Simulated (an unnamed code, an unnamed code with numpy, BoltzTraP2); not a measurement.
## AlN: polar coupling, polarons and model mobilities

Aim: how strongly do carriers in AlN couple to the lattice, and what mobility can be expected?

Calculated with the unnamed code; DFT LDA, scalar-relativistic, plane waves, PAW.

Experimental background.

“Bond-bending modes and stability of tetrahedral semiconductors under high pressure: a puzzle of AlN” (2003, arxiv:cond-mat/0301045) reports for AlN, wurtzite, by Raman, backscattering, 514.5 nm (20 um thick crystal grown on sapphire by vapor phase epitaxy, 300 K): Raman mode (E2(low), bond-bending E2^1) 249 cm⁻¹; Raman mode (A1(TO)) 610 cm⁻¹; Raman mode (E2(high), E2^2) 657 cm⁻¹; Raman mode (E1(TO)) 669 cm⁻¹.

The database entry behind the starting cell differs from later determinations by our own check (inner coordinate u about 0.002 short), so it need not match the best structure at ambient conditions.

### Step 1. The starting structure

Symmetry: P6_3mc, No. 186, hexagonal system. Conventional cell: a = 3.113 Å, b = 3.113 Å, c = 4.981 Å, α = 90.00°, β = 90.00°, γ = 120.00°. Al has 4 N at 1.89 Å nearest. Nearest to N lie 4 Al at 1.89 Å. Farther neighbours and most contacts between anions are not listed.

As a file:

```
Al N
1.0
     3.11300    0.00000    0.00000
    -1.55650    2.69594    0.00000
     0.00000    0.00000    4.98100
Al N
2 2
Direct
  0.33333 0.66667 0.00000
  0.66667 0.33333 0.50000
  0.33333 0.66667 0.38000
  0.66667 0.33333 0.88000
```

### Step 2. The cell as tabulated

The cell keeps its given size, so that the results do not carry the functional's error in volume. The ions relax in it.

Contents of input.yaml:

```yaml
crystal:
  lattice:
    - [3.113, 0.0, 0.0]
    - [-1.5565, 2.695937, 0.0]
    - [0.0, 0.0, 4.981]
  atoms:
    - { symbol: Al, position: [0.333333, 0.666667, 0.0] }
    - { symbol: Al, position: [0.666667, 0.333333, 0.5] }
    - { symbol: "N", position: [0.333333, 0.666667, 0.38] }
    - { symbol: "N", position: [0.666667, 0.333333, 0.88] }
kpoints:
  mp_grid: { grid: [9, 9, 6] }
hamiltonian:
  xc: lda
scf:
  occupations: { method: gaussian, width: 0.02 }
output:
  forces: true
  stress: true
  eigenvalues: true
  populations: true
relax:
  adjacent_minimum: "off"
  f_tol: 0.001
  max_steps: 60
```

The run is started by

```bash
$ dft run input.yaml --threads 4 --pin off --max-ram 9216MiB --backend cpu --events-out ev --progress --plain --runs-dir out
```

Numbers of over 12 decimals in the logs are rounded to 6 here.

The program printed:

```text
[...]
atoms:
    - { symbol: Al, position: [0.333333, 0.666667, -0.000933049] }
    - { symbol: Al, position: [0.666667, 0.333333, 0.499067] }
    - { symbol: N, position: [0.333333, 0.666667, 0.380933] }
    - { symbol: N, position: [0.666667, 0.333333, 0.880933] }
--- Löwdin populations: 4 sites ---
  site symbol       q [e]
     0     Al      1.9326
     1     Al      1.9326
     2      N      6.0035
     3      N      6.0035
  spilling = 0.007985 (of n_electrons = 16.000000)
[key lines of the parts left out:]
SCF converged after 7 iterations
Free energy (F): -1779.699798 eV
Fermi energy:    8.957650 eV
P = ⅓ Tr σ = -4.6895 GPa (-46.895 kbar)
```

It took 3.3 s on 4 threads of Arm Neoverse V1, shared host; peak memory 0.34 GiB; 12 s of CPU time.

The steps of the relaxation:

```csv
step,energy less that of the first step (eV),largest force component (eV/Å)
1,0.0000,0.1166
2,-0.0005,0.0864
3,-0.0011,0.0020
4,-0.0011,0.0020
5,-0.0011,0.0000
```

Forces are held to the 12 operations that the run works with; a distortion that breaks them can't arise in this run.

Numbers from this step:

```yaml
free_energy: -1779.6998 eV
pressure: -4.690 GPa
energy_per_atom: -444.9249 eV
volume_per_atom: 10.45 Å³
vbm_k: 0, 0, 0
cbm_k: 0, 0, 0
gap_on_the_ground_state_mesh: 4.211 eV
direct_gap_on_the_ground_state_mesh: 4.211 eV
```

The relaxation ends 0.3 meV an atom lower, with a largest force component of 2.2e-5 eV/Å.

### Step 3. Curvature at the band edges

Central differences along 13 directions give the curvature at each extremum. Two step lengths are used, which the caption names.

Contents of input.yaml:

```yaml
crystal:
  lattice:
    - [3.1129999527, 0.0, 0.0]
    - [-1.5564999763, 2.695937041, 0.0]
    - [0.0, 0.0, 4.981]
  atoms:
    - { symbol: Al, position: [0.3333333333, 0.6666666667, -0.0009330494] }
    - { symbol: Al, position: [0.6666666667, 0.3333333333, 0.4990669506] }
    - { symbol: "N", position: [0.3333333333, 0.6666666667, 0.3809330494] }
    - { symbol: "N", position: [0.6666666667, 0.3333333333, 0.8809330494] }
kpoints:
  mp_grid: { grid: [9, 9, 6] }
hamiltonian:
  xc: lda
scf:
  occupations: { method: gaussian, width: 0.01 }
  n_extra_bands: 10
output:
  eigenvalues: true
  eigenstates:
    kpoints:
      - [0.0, 0.0, 0.0]
      - [0.003963595, -0.001981797, 0.0]
      - [0.0, 0.003432574, 0.0]
      - [0.0, 0.0, 0.006342006]
      - [0.002802685, 0.001025854, 0.0]
      - [0.002802685, -0.003828538, 0.0]
      - [0.002802685, -0.001401342, 0.004484476]
      - [0.002802685, -0.001401342, -0.004484476]
      [... 204 more points cut here ...]
checkpoint:
  read: start.run
  write: ck
  compress: false
  write_wavefunctions: false
  write_every: 100000
```

The program printed:

```text
[...]
Crystal: 4 atoms, lattice volume = 41.803 Å³
Basis set: ecut = 420 eV, 809 PW (Γ)
Bands: 18, of which v1, the nominal top of the filled ones, is band 8 counted from 1 (7 counted from 0)
Symmetry: 12 space group operations
[...]
k-points: 48 of 486 (time reversal used)
[...]
--- Band table (eV; the first three rows and the last of 48) ---
  k-point 0: bands = [... 4 lower, 5.9764, 6.6310, 6.6310, 6.8522, 11.0631, 13.3840, 17.3212, 17.7949, ... 6 higher]
  k-point 1: bands = [... 4 lower, 6.0183, 6.2543, 6.5844, 6.5844, 11.5458, 13.4571, 17.1440, 17.7652, ... 6 higher]
  k-point 2: bands = [... 4 lower, 6.1328, 6.1328, 6.4597, 6.4597, 12.4764, 13.5409, 16.8516, 17.8059, ... 6 higher]
  k-point 47: bands = [... 4 lower, 2.9548, 2.9548, 6.0510, 6.0510, 14.1383, 14.1383, 14.5513, 14.5513, ... 6 higher]
[key lines of the parts left out:]
SCF converged after 6 iterations
Free energy (F): -1779.699798 eV
Fermi energy:    8.957650 eV
```

Wall time 3.4 s (4 threads); peak memory 0.32 GiB.

This step gave:

* gap: 4.211 eV
* least direct gap at the extrema: 4.211 eV

Principal masses from central differences at 0.008 and 0.03 1/Å; none where several bands meet, where no mass tensor could be fitted or where the gap at the point is too small for a parabola. Band extrema:

```csv
band,point,k1,k2,k3,valleys in the zone,degeneracy,E - E_VBM (eV),direct gap there (eV),m1 (m_e),m2 (m_e),m3 (m_e),DOS mass of one valley (m_e),conductivity mass (m_e),non-parabolicity (1/eV)
conduction,Γ,0,0,0,1,1,4.211,4.211,0.299,0.31,0.31,0.306,0.306,-
conduction,"(0,-0.5,0.34)",0,-0.5,0.3353,6,1,4.849,5.936,0.4,0.441,0.816,0.524,0.501,-
conduction,K,0.3333,0.3333,0,2,1,4.916,7.321,0.394,0.641,0.642,0.545,0.53,-
valence,Γ,0,0,0,1,1,0,4.211,0.233,2.44,2.44,1.12,0.588,-
```

The refined gap is 4.211 eV, within a few meV of the value on the ground-state mesh.

### Step 4. Deformation potentials

Levels of different cells share no zero. Differences between bands need none; single edges are taken against the potential at the nuclei.

This step: DFT LDA, scalar-relativistic, plane waves, PAW (unnamed code with numpy post-processing).

This step gave:

* modulus for uniform scaling (Voigt): 192.3 GPa
* conduction volume potential: -5.859 eV, from the electrostatic potential at the nuclei
* valence volume potential: 2.841 eV, from the electrostatic potential at the nuclei
* longitudinal constants: 376, 376, 351.7 GPa, along x, y and z of the run's Cartesian frame, ions relaxed
* effective acoustic potentials: 6.17, 4.83 eV, electrons and holes, as the scattering model takes them: the volume part, with a shear part where a uniaxial potential or b and d were obtained; below cubic symmetry the r.m.s. over the strain directions that were run, each counted once
* bulk modulus: 191.5 GPa
* volume deformation potential of the gap: -8.699 eV, dE_gap/dlnV
* pressure coefficient of the gap: 43.7 meV/GPa

Central differences at +-0.005; hydro per unit volume strain; mean over a degenerate set; potential at the nuclei: smooth potential under a Gaussian of 0.2 Å, mean over atoms; neither reference gives absolute potentials. Deformation, by row:

```csv
strain,band,point,kx (Å⁻¹),ky (Å⁻¹),kz (Å⁻¹),"dE/d(strain), from the electrostatic potential at the nuclei (eV)",the same from the deepest semicore band (eV),lowest branch less the mean (eV),highest branch less the mean (eV)
hydro,conduction,Γ,0,0,0,-5.859,-,-,-
hydro,conduction,"(0,-0.5,0.34)",-1.009,0.583,-0.423,-0.008,-,-,-
hydro,valence,Γ,0,0,0,2.841,-,-,-
xx,conduction,Γ,0,0,0,-5.327,-,-,-
xx,conduction,"(0,-0.5,0.34)",-1.009,0.583,-0.423,3.195,-,-,-
xx,conduction,"(0,-0.5,0.34)",0,-1.165,-0.423,0.426,-,-,-
xx,valence,Γ,0,0,0,5.9,-,-,-
zz,conduction,Γ,0,0,0,-6.917,-,-,-
zz,conduction,"(0,-0.5,0.34)",-1.009,0.583,-0.423,-4.565,-,-,-
zz,valence,Γ,0,0,0,-3.431,-,-,-
```

One per cent more volume, by uniform scaling, moves the gap of 4.21 eV by -87 meV.

### Step 5. Linear response at Γ

Polar scattering is set by the two dielectric constants and the longitudinal optical modes, which linear response at the zone centre gives.

This step: DFT LDA, scalar-relativistic, plane waves, PAW (unnamed code).

input.yaml, the sections that differ from step 3:

```yaml
scf:
  occupations: { method: fixed }
output:
  eigenvalues: true
phonons:
  method: dfpt
  dielectric: true
  rigid_motions: translations
# crystal, kpoints, hamiltonian: as in step 3
# checkpoint: removed
```

The program printed:

```text
[...]
Crystal: 4 atoms, lattice volume = 41.803 Å³
Basis set: ecut = 420 eV, 809 PW (Γ), exchange–correlation on 48×48×72 points (8 copies of the dense FFT grid, shifted against one another)
Bands: 12, of which v1, the nominal top of the filled ones, is band 8 counted from 1 (7 counted from 0)
Symmetry: 12 space group operations
k-points: 140 of 486 (irreducible under 2 space group operations, time reversal used)
[...]
optical modes at Γ + LO–TO along q̂ = [1.0000, 0.0000, 0.0000]:
      ω (cm⁻¹)  modes    IR ((D/Å)²/amu)
[...]
optical modes at Γ + LO–TO along q̂ = [0.0000, 1.0000, 0.0000]:
      ω (cm⁻¹)  modes    IR ((D/Å)²/amu)
[...]
optical modes at Γ + LO–TO along q̂ = [0.0000, 0.0000, 1.0000]:
      ω (cm⁻¹)  modes    IR ((D/Å)²/amu)
[...]
641.14      2             0.0000
        654.92      2            64.0528
        711.44      1             0.0000
        869.82      1            36.1600
[key lines of the parts left out:]
SCF converged after 7 iterations
Free energy (F): -1779.699799 eV
Fermi energy:    6.852247 eV
```

Run time: 25 s. Hardware: 4 threads; peak memory 0.57 GiB; 95 s of CPU time.

This step gave:

```yaml
point_group: 6mm
```

ε∞:

```
4.44 0.00 0.00
0.00 4.44 0.00
0.00 0.00 4.66
```

ε₀ (ions relaxed, fixed cell):

```
8.25 0.00 0.00
0.00 8.25 0.00
0.00 0.00 9.78
```

Born charge (rows field, columns displacement) (e), principal values of the symmetric part by kind of site:

```csv
atom,atoms with these values,low,middle,high,mean
Al1,2,2.53,2.53,2.69,2.58
N3,2,-2.69,-2.53,-2.53,-2.58
```

In full for N3:

```
-2.53  0.00  0.00
 0.00 -2.53  0.00
 0.00  0.00 -2.69
```

Transverse modes. Infrared lines, with heights relative to the strongest:

```csv
position (cm⁻¹),label,"IR intensity ((D/A)^2/amu), degenerate modes summed, relative"
240,E2,0.0
541,B1,0.0
600,A1,56
641,E2,0.0
655,E1,100
711,B1,0.0
```

No LO-TO term; unit eigenvectors of the mass-weighted matrix. Modes at Γ, with each element's share of the kinetic energy:

```csv
mode,frequency (cm⁻¹),symmetry,Al %,N %
1,0.0,-,66,34
2,0.0,-,66,34
3,0.0,-,66,34
4,240.1,E2,71,29
5,240.1,E2,71,29
6,540.9,B1,100,0
7,600.4,A1,34,66
8,641.1,E2,29,71
9,641.1,E2,29,71
10,654.9,E1,34,66
11,654.9,E1,34,66
12,711.4,B1,0,100
```

Displacements in mode 5 (240.1 cm⁻¹), the largest set to 1:
```
Al1  0.00  1.00  0.00
Al2  0.00 -1.00  0.00
N3   0.00 -0.88  0.00
N4   0.00  0.88  0.00
```

Displacements in mode 12 (711.4 cm⁻¹), the largest set to 1:
```
Al1  0.00  0.00  0.02
Al2  0.00  0.00 -0.02
N3   0.00  0.00  1.00
N4   0.00  0.00 -1.00
```

The ions raise the dielectric constant from 4.51 to 8.76, as means over the axes. At Γ itself the modes leave out the LO-TO term; with it the longitudinal polar modes lie above their transverse partners.

### Step 6. Models fed with these numbers

The masses and dielectric data now enter closed formulas: Feynman's polaron for polar coupling, and, with the potentials and the stiffness, relaxation times for acoustic, polar and impurity scattering.

This step: DFT LDA, scalar-relativistic, plane waves, PAW (unnamed code with numpy post-processing).

This step gave:

| Quantity | Value |
| --- | --- |
| electron hydrogenic level | 54.3 meV, effective-mass donor or acceptor, conductivity mass and static constant |
| electron bohr radius | 15.1 Å |
| hole hydrogenic level | 104 meV, effective-mass donor or acceptor, conductivity mass and static constant |
| hole bohr radius | 7.89 Å |
| Fröhlich estimate of the gap shift | -211.6 meV, zero-point, weak-coupling estimate |
| Wannier exciton binding | 135, 35.7 meV, with eps_inf and with eps_static |

Parabolic valleys; elastic rates added, polar scattering with in-scattering (Rode's ladder). Electrons at 300 K, model:

```csv
n = N_ionised (cm^-3),mobility (cm²/Vs),|S| (uV/K),conductivity (S/cm),power factor (uW/cm K²)
1.00e15,1640,908,0.264,0.217
1.00e16,1490,715,2.39,1.22
1.00e17,1020,531,16.4,4.62
1.00e18,456,345,73.1,8.7
1.00e19,195,150,313,7.04
1.00e20,114,45,1830,3.62
```

Parabolic valleys; elastic rates added, polar scattering with in-scattering (Rode's ladder). Holes at 300 K, model:

```csv
n = N_ionised (cm^-3),mobility (cm²/Vs),|S| (uV/K),conductivity (S/cm),power factor (uW/cm K²)
1.00e15,376,1070,0.0603,0.069
1.00e16,363,874,0.582,0.445
1.00e17,307,685,4.91,2.31
1.00e18,183,504,29.2,7.43
1.00e19,81.4,312,130,12.7
1.00e20,42.4,122,680,10.1
```

Isotropic Froehlich model, one effective LO mode; binding, v, w, mass and radius near 0 K, while the mobility takes v and w at 300 K. Polarons, by row:

```csv
carrier,Froehlich alpha,alpha hw (meV),Feynman binding energy (meV),v,w,model mass v²/w² (band masses),radius (Å),Hellwarth mobility at 300 K (cm²/Vs)
electron,0.662,72.6,73.6,3.02,2.86,1.11,33.4,477
hole,1.26,139,142,3.09,2.78,1.24,12.5,114
```

300 K, model. Table of mobility by carriers; values in cm²/Vs:

```csv
carriers (cm^-3),"electron, mobility","hole, mobility"
1.0e15,1640,376
1.0e16,1490,363
1.0e17,1020,307
1.0e18,456,183
1.0e19,195,81.4
1.0e20,114,42.4
```

Models at n = N_ionised = 1e16 cm^-3; no intervalley or optical deformation scattering. Table of electron mobility by temperature; values in cm²/Vs:

```csv
temperature (K),Hellwarth polaron,acoustic,polar optical,impurity,total
100,8.7e5,59100,9.8e6,9230,6820
150,18100,32200,1.5e5,14500,7250
200,2820,20900,17800,20300,5140
300,477,11400,2030,33100,1490
400,206,7400,636,47100,554
500,126,5300,304,62300,279
700,73.1,3200,126,95300,120
```

Models at n = N_ionised = 1e16 cm^-3; no intervalley or optical deformation scattering. The hole mobility by temperature; values in cm²/Vs:

```csv
temperature (K),Hellwarth polaron,acoustic,polar optical,impurity,total
100,2.1e5,7180,2.7e6,7260,2650
150,4360,3910,40000,11800,2080
200,677,2540,4870,16800,1270
300,114,1380,556,27900,363
400,49.2,898,174,40200,140
500,30.2,643,83.1,53500,71.7
700,17.6,388,34.5,82700,31.3
```

Formulas: α = (e²/4πε₀ħ)(1/ε∞ − 1/ε₀)√(m/2ħω) with the density-of-states mass of one valley; Feynman's variational v and w at temperature (Ōsaka), with Hellwarth's mobility on the conductivity mass; acoustic rate ∝ D² kT g(E)/C; Brooks–Herring impurities; elastic rates added at each energy, and the polar term solved with its in-scattering on Rode's ladder of energies E ± ħω; hydrogenic level 13.6 eV · m/ε₀² on the conductivity mass. The relaxation-time rows were computed again from the same inputs, since a first pass had left out the in-scattering and read low.

The models took:

| Item | Value |
| --- | --- |
| masses from | DFT LDA, scalar-relativistic, plane waves, PAW  |
| coupling from | DFT LDA, scalar-relativistic, plane waves, PAW  |
| ε∞ | 4.513  |
| ε static | 8.759  |
| LO energy | 109.7 meV, effective (Hellwarth-Biaggio B) |
| longitudinal modulus | 367.9 GPa |
| potential reference | electrostatic potential at the nuclei  |
| electron DOS mass | 0.306 m_e, one valley and band |
| electron conductivity mass | 0.306 m_e |
| electron valleys or bands | 1  |
| electron deformation potential | 6.17 eV (0.5 at least) |
| hole DOS mass | 1.12 m_e, one valley and band |
| hole conductivity mass | 0.588 m_e |
| hole valleys or bands | 1  |
| hole deformation potential | 4.83 eV (0.5 at least) |

### Step 7. Results

```yaml
electron_polaron: α = 0.662, binding 73.6 meV, Hellwarth mobility (polar modes) 477 cm²/Vs at 300 K
hole_polaron: α = 1.26, binding 142 meV, Hellwarth mobility (polar modes) 114 cm²/Vs at 300 K
electron_mobility_model_300_k_1e17_cm_minus3: 1020 cm²/Vs
hole_mobility_model_300_k_1e17_cm_minus3: 307 cm²/Vs
electron_hydrogenic_level: 54.3 meV, effective-mass donor or acceptor, conductivity mass and static constant
electron_bohr_radius: 15.1 Å
hole_hydrogenic_level: 104 meV, effective-mass donor or acceptor, conductivity mass and static constant
hole_bohr_radius: 7.89 Å
froehlich_estimate_of_the_gap_shift: -211.6 meV, zero-point, weak-coupling estimate
wannier_exciton_binding: 135, 35.7 meV, with eps_inf and with eps_static
```

In words: The relaxation-time mobilities include in-scattering, computed again from the inputs after a first pass without it. The electron couples weakly to the polar modes (α under 1), and a band picture holds. The hole couples with intermediate strength, and forms a large polaron of raised mass. The continuum model cannot tell whether a carrier traps itself on a few atoms, as holes do in many halides and oxides. Two models stand side by side: the polaron model dresses the carrier and counts polar modes alone, while the relaxation-time model keeps the bare mass and adds acoustic and impurity scattering, so their mobilities need not agree. Hellwarth's formula also reads low where kT is well under the phonon energy, by about 3kT/2ħω. For electrons at 300 K and 1e16 cm⁻³ the polar optical scattering limits the model's mobility. For holes at 300 K and 1e16 cm⁻³ the polar optical scattering limits the model's mobility. The masses differ strongly by direction, which one averaged mobility hides. These are closed-form models on parabolic, isotropic bands, good for trends. They leave out intervalley, optical deformation and piezoelectric scattering, so where polar coupling is weak the mobilities can be several times too high, for holes up to ten times. Semilocal functionals usually give gaps that are too small, and light masses that are too light along with them. The cell is held at the given size, where this functional leaves a pressure of -4.7 GPa; gaps, masses and elastic constants belong to that cell. Heavy hole masses rest on level differences of a few meV, which the changing plane-wave count disturbs at this cutoff; they can be off by a quarter.

Computed beside measured:

```
                                     quantity  measured           LDA
Raman mode, E2(low), bond-bending E2^1 (cm⁻¹)       249  240 (-3.6 %)
                    Raman mode, A1(TO) (cm⁻¹)       610  600 (-1.6 %)
            Raman mode, E2(high), E2^2 (cm⁻¹)       657  641 (-2.4 %)
                    Raman mode, E1(TO) (cm⁻¹)       669  655 (-2.1 %)
```

Measured values from arxiv:cond-mat/0301045 (2003).

How well it matches: Measured modes were matched to the nearest mode of that symmetry; at LDA, 4 of them have a partner, and the computed frequencies miss them by 2.4 % on average (mean signed -2.4 %), which is good agreement. The grades are ours: good and fair within 3 and 7 % for the Raman mode. For Raman mode the calculation has a static lattice, without zero-point motion or thermal motion (measured at up to 300 K).

[Launcher and loader lines and one remark on files are left out of these logs.]

[Logs are printed without paths, hosts, clocks, repeated set-up lines and the standing remarks that a program may print on its own settings, such as how far it seeks lower states.]

[Hosts, paths, dates, database ids (printed as entryN), source tags and the programs' standing remarks are cut or masked in the printed files.]
